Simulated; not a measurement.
## CaO (Lime, Fm-3m): free strain along [111] against strain, fitted and tested on a withheld row

System: CaO (Lime, Fm-3m), 1 O and 1 Ca in the cell. From the study “CaO (Lime, Fm-3m): modes against biaxial strain in the (111) plane”.

Method: DFT LDA, scalar-relativistic, plane waves, PAW; PAW set soft_1. Settings shared by all rows: cutoff 420 eV, 8×8×8 k-mesh. The PAW files were made for PBE; the program adapts parts of them to the functional of the run, but their partial waves stay those of PBE, an approximation that was not tested in this session. Only the zone centre was solved, so an instability at another wavevector cannot show here.

Stress is positive in compression; energies are extrapolated to zero smearing, and E0 is that at rest; the axis is the normal of the plane; the edges not held and the atoms are relaxed in each cell.

Computed values, one withheld:

| strain (%) | free strain along [111] (%) |
| --- | --- |
| -4 | 2.557 |
| -3 | 1.916 |
| -2 | 1.277 |
| -1 | 0.638 |
| 0 | 0.000 |
| 1 | ? |
| 2 | -1.290 |
| 3 | -1.944 |
| 4 | -2.608 |

Q: Choose a law, fit it, and give the withheld free strain along [111] (strain = 1 %).

**Law.** A free edge answers a strain in proportion at first, so a cubic holds the ratio and its change. In symbols, y = c0 + c1 x + c2 x² + c3 x³, both in %, with free strain along [111] in %.

**Fit.** Least squares on 8 rows gives c0 = -3.1584e-4, c1 = -0.64033, c2 = -0.0015616 and c3 = -3.3180e-4.

| strain (%) | computed | fit | computed − fit |
| --- | --- | --- | --- |
| -4 | 2.557 | 2.5573 | -0.0003 |
| -3 | 1.916 | 1.9156 | 0.0004 |
| -2 | 1.277 | 1.2768 | 0.0002 |
| -1 | 0.638 | 0.6388 | -0.0008 |
| 0 | 0.000 | -0.0003 | 0.0003 |
| 2 | -1.290 | -1.2899 | -0.0001 |
| 3 | -1.944 | -1.9443 | 0.0003 |
| 4 | -2.608 | -2.6079 | -0.0001 |

At zero strain the ratio is −c1 = 0.64, the biaxial relaxation ratio of this plane.

**Prediction.** At strain = 1 % the law predicts -0.6425 %. The computed value is -0.643 %, within one unit of its last digit of the prediction. The row lies between fitted rows, so this is an interpolation. The miss is of the size of the rounding of the printed values.

Wall times in the study that this comes from, which may hold more runs than are used here (LDA, CaO, 2 atoms, k-mesh 8×8×8, cutoff 420 eV), all on 4 threads of Intel Xeon at 2.50GHz (Skylake/Cascade Lake), shared host:

| run | runs | wall time |
| --- | --- | --- |
| cell relaxation | 10 | 1.5 to 8.5 s each |
| DFPT phonons | 9 | 14 to 28 s each |

[Hosts, paths, dates, database ids (printed as entryN), source tags and the programs' standing remarks are cut or masked in the printed files.]
